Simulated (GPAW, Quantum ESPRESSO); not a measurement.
# Core-hole calculation of the K K edge in KAgF3 (Cmmm), part 2 of 2

What does one-electron theory with a core hole give for the K K edge of KAgF3 (Cmmm)?

GPAW 26.7.0; X-ray absorption from dipole matrix elements to empty bands, plane-wave PAW LDA.

So far. Step 2 (The field without a hole): The mesh shows no gap, so the system is treated as a metal and the core electron is put at the Fermi level (neutral cell). Step 3 (Spectrum without a core hole, K atom 2): Main maxima below 30 eV (height): 7.6 eV (0.98), 12.3 eV (3.13) and 20.0 eV (1.13). A K edge sees empty p states on the absorber.

## (5) Spectrum with XCH, K atom 2

The holes are 6.1 Å apart. In GPAW the data set carries the hole's charge, so charge=0 means a charged cell and charge=-1 a neutral one. The excited electron is kept in the cell, where it fills the lowest empty states and screens the hole. After the field has converged, empty bands are computed with the density fixed and the dipole matrix elements are summed.

xas.py reads:

```python
import numpy as np
from ase import Atoms
from ase.parallel import parprint, paropen
from gpaw import GPAW, PW, FermiDirac, Mixer, MixerDif, setup_paths
from gpaw.test import gen
setup_paths.insert(0, '.')
gen('K', name='fch1s', xcname='LDA', corehole=(1, 0, 1), write_xml=True)
from gpaw.mpi import world
world.barrier()

atoms = Atoms('Ag2K2F6',
    cell=[[3.093, -3.135, 4.15],
     [3.093, 3.135, 4.15],
     [-3.093, -3.135, 4.15]],
    scaled_positions=[[0.5, 0, 0.5],
     [0.5, 0.5, 0],
     [0, 0.25, 0.25],
     [0, 0.75, 0.75],
     [0.5, 0.25, 0.75],
     [0.5, 0.75, 0.25],
     [0, 0.25, 0.75],
     [0, 0.75, 0.25],
     [0.5, 0.75, 0.75],
     [0.5, 0.25, 0.25]],
    pbc=True)
atoms.calc = calc = GPAW(legacy_gpaw=True, mode=PW(500, force_complex_dtype=True), xc='LDA', setups={2: 'fch1s'},
    kpts={'size': (5, 5, 5), 'gamma': True}, occupations=FermiDirac(0.1),
    charge=-1, mixer=Mixer(0.1, 5, 50), maxiter=150,
    convergence={'density': 0.0001, 'eigenstates': 1e-6}, txt='scf.txt')
energy = atoms.get_potential_energy() + calc.get_reference_energy()
ef = calc.get_fermi_level()
out = dict(energy=energy, fermi=ef, forces=atoms.get_forces().tolist())
parprint(f'all-electron energy {energy:.4f} eV, Fermi level {ef:.4f} eV')
ev = np.array([[calc.get_eigenvalues(k, s) for k in range(len(calc.get_ibz_k_points()))] for s in range(calc.get_number_of_spins())])
out['homo'], out['lumo'], out['counts'] = ev[ev < ef].max(), ev[ev > ef].min(), sorted(set((ev < ef).sum((0, 2)).tolist()))
out['filled'] = (ev[:, 0] < ef).sum(1).tolist()

from ase.units import Ha
from gpaw.xas import dipole_matrix_elements
nb = int(calc.get_number_of_electrons() / 2) + 99
top, nb = nb, nb + 8 + nb // 12
nscf = calc.fixed_density(kpts={'size': (6, 6, 6), 'gamma': True}, nbands=nb,
    convergence={'bands': top, 'eigenstates': 1e-5}, maxiter=60, txt='nscf.txt')
cell = atoms.cell.array
ops = [cell.T @ U.T @ np.linalg.inv(cell.T) for U in nscf.wfs.kd.symmetry.op_scc]
E = np.arange(-6, 34, 0.1)
fwhm = np.interp(E, [4, 25], [0.9, 3.5])
Y, X, zero, highest = 0, 0, 1e9, 1e9
for spin in range(nscf.get_number_of_spins()):
    wfs = nscf.wfs
    A = dipole_matrix_elements(wfs.setups[2])
    eps = np.zeros((wfs.kd.nibzkpts, nb))
    d = np.zeros((3, A.shape[1], wfs.kd.nibzkpts, nb), complex)
    for kpt in wfs.kpt_u:
        if kpt.s == spin and 2 in kpt.P_ani:
            eps[kpt.k] = kpt.eps_n * Ha
            d[:, :, kpt.k] = (kpt.weight * wfs.nspins / 2) ** 0.5 * np.inner(A, kpt.P_ani[2])
    world.sum(eps)
    world.sum(d)
    T = np.einsum('amkn,bmkn->abkn', d, d.conj()).real
    T = sum(np.einsum('ai,ijkn,bj->abkn', R, T, R) for R in ops) / len(ops)
    empty = eps > ef
    zero, highest = min(zero, eps[empty].min()), min(highest, eps[:, top - 1].min())
    lines = [(eps, T, empty)] if spin == 0 else lines + [(eps, T, empty)]
for eps, T, empty in lines:
    f = np.einsum('aakn->akn', T).reshape(3, -1)
    x = eps.ravel() - zero
    w = np.interp(x, E, fwhm) / 2.35482
    g = np.exp(-0.5 * ((E[:, None] - x) / w) ** 2) / (w * (2 * np.pi) ** 0.5)
    Y = Y + (f * empty.ravel()) @ g.T
    X = X + (f * ~empty.ravel()) @ g.T
out.update(E=E.round(2).tolist(), xas=Y.tolist(), xes=X.tolist(), zero=zero, valid=highest - zero, nk=len(eps), nb=nb)
for i in range(0, len(E), 10):
    parprint(f'{E[i]:7.2f}', *(f'{v:10.3e}' for v in Y[:, i]))
import json
with paropen('out.json', 'w') as f:
    json.dump(out, f)
```

Command:

```console
> OMP_NUM_THREADS=1 mpirun -n 4 gpaw python xas.py
```

Numbers of over 12 decimals in the logs are rounded to 6 here.

Output:

```text
Input parameters:
  charge: -1
  convergence: {density: 0.0001,
                eigenstates: 1e-06}
  kpts: {gamma: True,
         size: (5, 5, 5)}
  maxiter: 150
  mixer: {backend: pulay,
          beta: 0.1,
          method: separate,
          nmaxold: 5,
          weight: 50}
  mode: {ecut: 500.0,
         force_complex_dtype: True,
         name: pw}
  occupations: {fixmagmom: False,
                name: fermi-dirac,
                width: 0.1}
  setups: {2: fch1s}

Initialize ...

[... PAW data sets ...]

Reference energy: -334184.968136  # eV

Spin-paired calculation

[... convergence settings ...]
Symmetries present (total): 4
  [... symmetry matrices ...]

125 k-points: 5 x 5 x 5 Monkhorst-Pack grid
27 k-points in the irreducible part of the Brillouin zone
       k-points in crystal coordinates                weights
   0:     0.00000000    0.00000000    0.00000000          1/125
   1:     0.20000000   -0.20000000    0.20000000          2/125
   2:     0.20000000    0.00000000    0.00000000          4/125
   3:     0.20000000    0.00000000    0.20000000          4/125
   4:     0.20000000    0.20000000   -0.20000000          2/125
   5:     0.20000000    0.20000000    0.00000000          4/125
   6:     0.20000000    0.20000000    0.20000000          2/125
   7:     0.40000000   -0.40000000    0.00000000          8/125
   8:     0.40000000   -0.40000000    0.40000000          2/125
   9:     0.40000000   -0.20000000   -0.20000000          8/125
          ...
  26:     0.40000000    0.40000000    0.40000000          2/125

Wave functions: Plane wave expansion
  Cutoff energy: 500.000 eV
  Number of coefficients (min, max): 4047, 4107
  Pulay-stress correction: 0.000000 eV/Ang^3 (de/decut=0.000000)
  Using FFTW library
  Wavefunction extrapolation:
    Improved wavefunction reuse through dual PAW basis

Occupation numbers: Fermi-Dirac:
  width: 0.1000  # eV

Eigensolver
   Davidson(niter=2)

Densities:
  Coarse grid: 32*32*32 grid
  Fine grid: 64*64*64 grid
  Total Charge: 0.000000

Density mixing:
  Method: separate
  Backend: pulay
  Linear mixing parameter: 0.1
  old densities: 5
  Width of damping distribution: 1.1
  Damping of long wavelength oscillations: 50

[... Hamiltonian set-up ...]
Number of atoms: 10
Number of atomic orbitals: 58
Number of bands in calculation: 58
Number of valence electrons: 95
Bands to converge: occupied

... initialized

Initializing position-dependent things.

Density initialized from atomic densities
Creating initial wave functions:
  58 bands from LCAO basis set

               F

             K      F

           F     F
                    Ag
        F      F
           Ag
             K

Atomic positions and initial magnetic moments

Positions:
   0 Ag     0.000000   -3.135000    4.150000    ( 0.0000,  0.0000,  0.0000)
   1 Ag     3.093000    0.000000    4.150000    ( 0.0000,  0.0000,  0.0000)
   2 K      0.000000    0.000000    2.075000    ( 0.0000,  0.0000,  0.0000)
   3 K      0.000000    0.000000    6.225000    ( 0.0000,  0.0000,  0.0000)
   4 F      0.000000   -3.135000    6.225000    ( 0.0000,  0.0000,  0.0000)
   5 F      3.093000    0.000000    6.225000    ( 0.0000,  0.0000,  0.0000)
   6 F     -1.546500   -1.567500    4.150000    ( 0.0000,  0.0000,  0.0000)
   7 F      1.546500    1.567500    4.150000    ( 0.0000,  0.0000,  0.0000)
   8 F      1.546500   -1.567500    8.300000    ( 0.0000,  0.0000,  0.0000)
   9 F      1.546500   -1.567500    4.150000    ( 0.0000,  0.0000,  0.0000)

Unit cell:
           periodic     x           y           z      points  spacing
  1. axis:    yes    3.093000   -3.135000    4.150000    32     0.1376
  2. axis:    yes    3.093000    3.135000    4.150000    32     0.1563
  3. axis:    yes   -3.093000   -3.135000    4.150000    32     0.1550

  Lengths:   6.051229   6.051229   6.051229
  Angles:   93.401145  61.479032  62.406639

Effective grid spacing dv^(1/3) = 0.1700

iter:   1   -52.867860
iter:   2   -51.813364   -1.36  -1.43
iter:   3   -50.839364   -1.39  -1.49
iter:   4   -50.655336   -2.03  -1.60
iter:   5   -50.605767   -2.24  -1.77
iter:   6   -50.587639   -2.79  -2.52
iter:   7   -50.584432c  -3.46  -2.80
iter:   8   -50.583383c  -4.49  -2.95
iter:   9   -50.581847c  -3.92  -3.26
iter:  10   -50.581866c  -5.68  -3.55
iter:  11   -50.581996c  -4.97  -3.60
iter:  12   -50.581838c  -4.92  -3.64
iter:  13   -50.581839c  -6.43c -4.29c

Converged after 13 iterations.

Dipole moment: (0.001410, 0.001429, -1.504690) |e|*Ang

Energy contributions relative to reference atoms: (reference = -334184.968136)

Kinetic:        +60.384165
Potential:      -57.977587
External:        +0.000000
XC:             -52.456496
Entropy (-ST):   -0.077392
Local:           -0.493226
SIC:             +0.000000
--------------------------
Free energy:    -50.620535
Extrapolated:   -50.581839

Showing only first 2 kpts
 Kpt  Band  Eigenvalues  Occupancy
  0    45      1.96507    2.00000
  0    46      4.00458    0.41384
  0    47      4.26240    0.03884
  0    48      4.46359    0.00528

  1    45      2.41947    2.00000
  1    46      3.15433    1.99845
  1    47      4.02916    0.33892
[...]
Fermi level: 3.87022

No gap
No difference between direct/indirect transitions

Forces in eV/Ang:
  0 Ag    0.00000    0.00000   -0.01893
  1 Ag    0.00000    0.00000    0.01893
  2 K     0.00000    0.00000   -0.00000
  3 K     0.00000    0.00000    0.00000
  4 F     0.00000    0.00000    0.00000
  5 F     0.00000    0.00000   -0.00000
  6 F     0.00000   -0.00000    0.00000
  7 F    -0.00000    0.00000    0.00000
  8 F     0.00000    0.00000    0.00000
  9 F    -0.00000   -0.00000    0.00000
Scalar-relativistic atomic LDA calculation for K (Potassium, Z=19)
Core hole in 1s state (1s occupation: 1.0)
600 radial gridpoints.
|------------------------------------------------|
|------------------------------------------------|
[... the atom generator's iteration count ...]

Energy contributions:
-------------------------
Kinetic:     +469.366302
XC:           -26.651020
Potential:   -910.221085
-------------------------
Total:       -467.505804

state      eigenvalue         ekin         rmax
-----------------------------------------------
1s^1.0 :  -137.009401   178.002510        0.053
2s^2.0 :   -14.952275    30.996296        0.308
2p^6.0 :   -12.557947    30.837461        0.248
3s^2.0 :    -1.923222     6.111175        1.010
3p^6.0 :    -1.291340     5.210461        1.046
4s^1.0 :    -0.332521     0.861316        3.154
-----------------------------------------------
(units: Bohr and Hartree)

Generating PAW setup
Kinetic energy of the core from tauc = 426.649692
Cutoffs:
rc(s)=2.120
rc(p)=2.090
rc(d)=1.770
rc(vbar)=2.070
rc(comp)=2.090
rc(nct)=2.120

Kinetic energy of the core states: 425.019867
Charge: 1.0
Core electrons: 9.0
Valence electrons: 9.0
Pseudo-core charge: 0.000157
Shape function alpha=2.289
Pseudo-electron charge 6.225162
state    eigenvalue         norm
--------------------------------
3s(2) :    -1.923222     0.851849
4s(1) :    -0.332521     0.979351
3p(6) :    -1.291340     0.590326
*p    :    -0.291340
*d    :     0.000000
--------------------------------

Diagonalizing with gridspacing h=0.050

state   all-electron     PAW
-------------------------------
3s:      -1.923222    -1.923900
3p:      -1.291340    -1.292876
*d:                   -0.316348
*f:                   -0.033378
-------------------------------
all-electron energy -334235.5500 eV, Fermi level 3.8702 eV
[...]
31.00  1.403e-06  1.263e-06  1.506e-06
  32.00  1.164e-06  1.034e-06  1.181e-06
  33.00  1.014e-06  8.965e-07  9.666e-07
```

The K K spectrum, K atom 2, excited-electron core hole (neutral cell) (energy from the lowest empty level; intensity scaled to a mean of 1 over the first 20 eV; polarised curves are means over the symmetry-equivalent atoms):

```tsv
E (eV)	isotropic	ε ∥ x	ε ∥ y	ε ∥ z
-2.0	0.00	0.00	0.00	0.00
-1.0	0.00	0.00	0.00	0.00
0.0	0.00	0.00	0.00	0.00
1.0	0.04	0.04	0.04	0.04
2.0	0.20	0.20	0.20	0.19
3.0	0.25	0.26	0.26	0.24
4.0	1.08	1.06	1.07	1.11
5.0	2.25	2.12	2.17	2.46
6.0	1.38	1.35	1.40	1.40
7.0	1.62	1.76	1.83	1.27
8.0	2.40	2.73	2.72	1.74
9.0	2.30	2.43	2.30	2.18
10.0	1.83	1.59	1.51	2.39
11.0	0.95	0.68	0.68	1.49
12.0	0.63	0.56	0.54	0.80
13.0	0.51	0.49	0.47	0.56
14.0	0.37	0.40	0.39	0.32
15.0	0.43	0.50	0.50	0.29
16.0	0.61	0.67	0.67	0.48
17.0	0.80	0.83	0.81	0.74
18.0	0.89	0.90	0.88	0.88
19.0	0.92	0.92	0.94	0.89
20.0	0.98	0.98	1.02	0.95
21.0	1.01	0.97	1.02	1.04
22.0	0.96	0.89	0.94	1.05
23.0	0.87	0.80	0.85	0.95
24.0	0.82	0.80	0.84	0.82
25.0	0.89	0.91	0.96	0.79
26.0	1.11	1.15	1.24	0.93
27.0	1.46	1.53	1.63	1.23
28.0	1.83	1.91	1.97	1.61
29.0	1.98	2.04	2.01	1.88
30.0	1.81	1.84	1.72	1.88
31.0	1.49	1.50	1.35	1.61
32.0	1.20	1.24	1.10	1.26
```

Main maxima below 30 eV (height): 5.2 eV (2.38), 8.3 eV (2.44), 20.8 eV (1.01) and 29.0 eV (1.98). 

The total-energy difference is 3610.60 eV. One term is added: -19.73 eV, since the hole is spin-paired here and a spin-polarised one costs that much less in the free atom (computed apart). The photon energy is then 3590.87 eV. The tabulated edge of the element is 3608.4 eV. The functional leaves an error in such absolute values: in the free atom LDA prices this hole 11.1 eV below PBE (computed apart), and PBE is itself good to a few eV.

## (6) With and without the hole

Both curves are counted from their own zero, so only the shift of weight within the empty states shows.

```tsv
E (eV)	no hole	XCH
-2.0	0.00	0.00
-1.0	0.00	0.00
0.0	0.00	0.00
1.0	0.00	0.04
2.0	0.00	0.20
3.0	0.03	0.25
4.0	0.15	1.08
5.0	0.35	2.25
6.0	0.49	1.38
7.0	0.83	1.62
8.0	0.92	2.40
9.0	0.87	2.30
10.0	1.43	1.83
11.0	2.32	0.95
12.0	3.06	0.63
13.0	2.85	0.51
14.0	1.88	0.37
15.0	1.14	0.43
16.0	0.69	0.61
17.0	0.58	0.80
18.0	0.77	0.89
19.0	1.03	0.92
20.0	1.13	0.98
21.0	1.06	1.01
22.0	0.97	0.96
23.0	0.97	0.87
24.0	1.01	0.82
25.0	0.99	0.89
26.0	0.91	1.11
27.0	0.84	1.46
28.0	0.90	1.83
29.0	1.16	1.98
30.0	1.59	1.81
31.0	2.01	1.49
32.0	2.23	1.20
```

With each curve scaled to its own mean, the area from −2 to 6 eV with the hole is 4.6 against 0.8, and the centre of weight from −1 to 20 eV moves by -2.6 eV: the hole pulls the absorber's empty states down.

## (7) Runs not followed above

These runs aren't followed: redraws of a spectrum that repeat one shown, runs with a planted fault or a state judged unsound, or a program's part that gave no sound spectrum.

| program | step | status | elapsed |
| --- | --- | --- | --- |
| Quantum ESPRESSO | ground state | crashed | 11 s |

## (8) What came out

| Quantity | Value |
| --- | --- |
| absorber and edge | K K, atom 2 of the ground-state input (counted from 1) |
| surroundings | 8 F at 3.03 Å, 2 F at 3.09 Å and 2 F at 3.13 Å (distorted cuboctahedral, site symmetry mmm) |
| highest intensity below 24 eV | 8.3 eV above the zero, height 2.44 |
| photon energy of the zero, with the added terms | 3590.9 eV (raw 3610.6 eV; LDA puts this hole about 11 eV below PBE, itself good to a few eV) |

In words: The K K edge of atom 2, with 8 F at 3.03 Å, 2 F at 3.09 Å and 2 F at 3.13 Å (distorted cuboctahedral, site symmetry mmm), has its highest intensity of the first 24 eV at 8.3 eV above the zero, near 3599 eV in photon energy (LDA puts this hole about 11 eV below PBE, itself good to a few eV), 2.4 times the mean level of the first 20 eV (Gaussian full width 0.9 eV up to 4 eV, rising linearly to 3.5 eV at 25 eV). With each curve scaled to its own mean, the area from −2 to 6 eV with the hole is 4.6 against 0.8, and the centre of weight from −1 to 20 eV moves by -2.6 eV: the hole pulls the absorber's empty states down. At the K K edge of atom 2 polarisation matters most near 10.4 eV, where the curves differ by 1.0 on this scale. The same cell was also set up in Quantum ESPRESSO; that part failed, was judged unsound or used a data set known to give false states; its runs are listed without their results. 1 further run of this session is left out of this account as redundant. The primitive cell holds an odd number of electrons, so a spin-paired run has to come out metallic; that is right for a metal, but some such compounds are magnetic or distorted insulators. The holes are only 6.1 Å apart, so the shape is probably not converged with cell size; no larger cell was run here. The mesh is coarse (0.24 Å⁻¹ between points), so small maxima may be mesh ripples. Lifetime broadening is put in by hand, and intensities beyond about 20 eV depend on it and on the partial waves. The structure is a published determination, not relaxed.

[Banner, clock and machine lines of the logs are left out without a mark of their own.]

[Logs are printed without paths, hosts, clocks, repeated set-up lines and the standing remarks that a program may print on its own settings, such as how far it seeks lower states.]

[Hosts, paths, dates, database ids (printed as entryN), source tags and the programs' standing remarks are cut or masked in the printed files.]

[Lists of maxima count a maximum above −3 eV only where it reaches 4 % of the highest in the window and stands out from its surroundings by 2 % of it (1.5 % where it reaches 55 %); shoulders and weaker maxima are passed over, and of the rest the first, up to two pre-edge ones and the few strongest are named.]

[This study's Quantum ESPRESSO runs used version 7.5.]
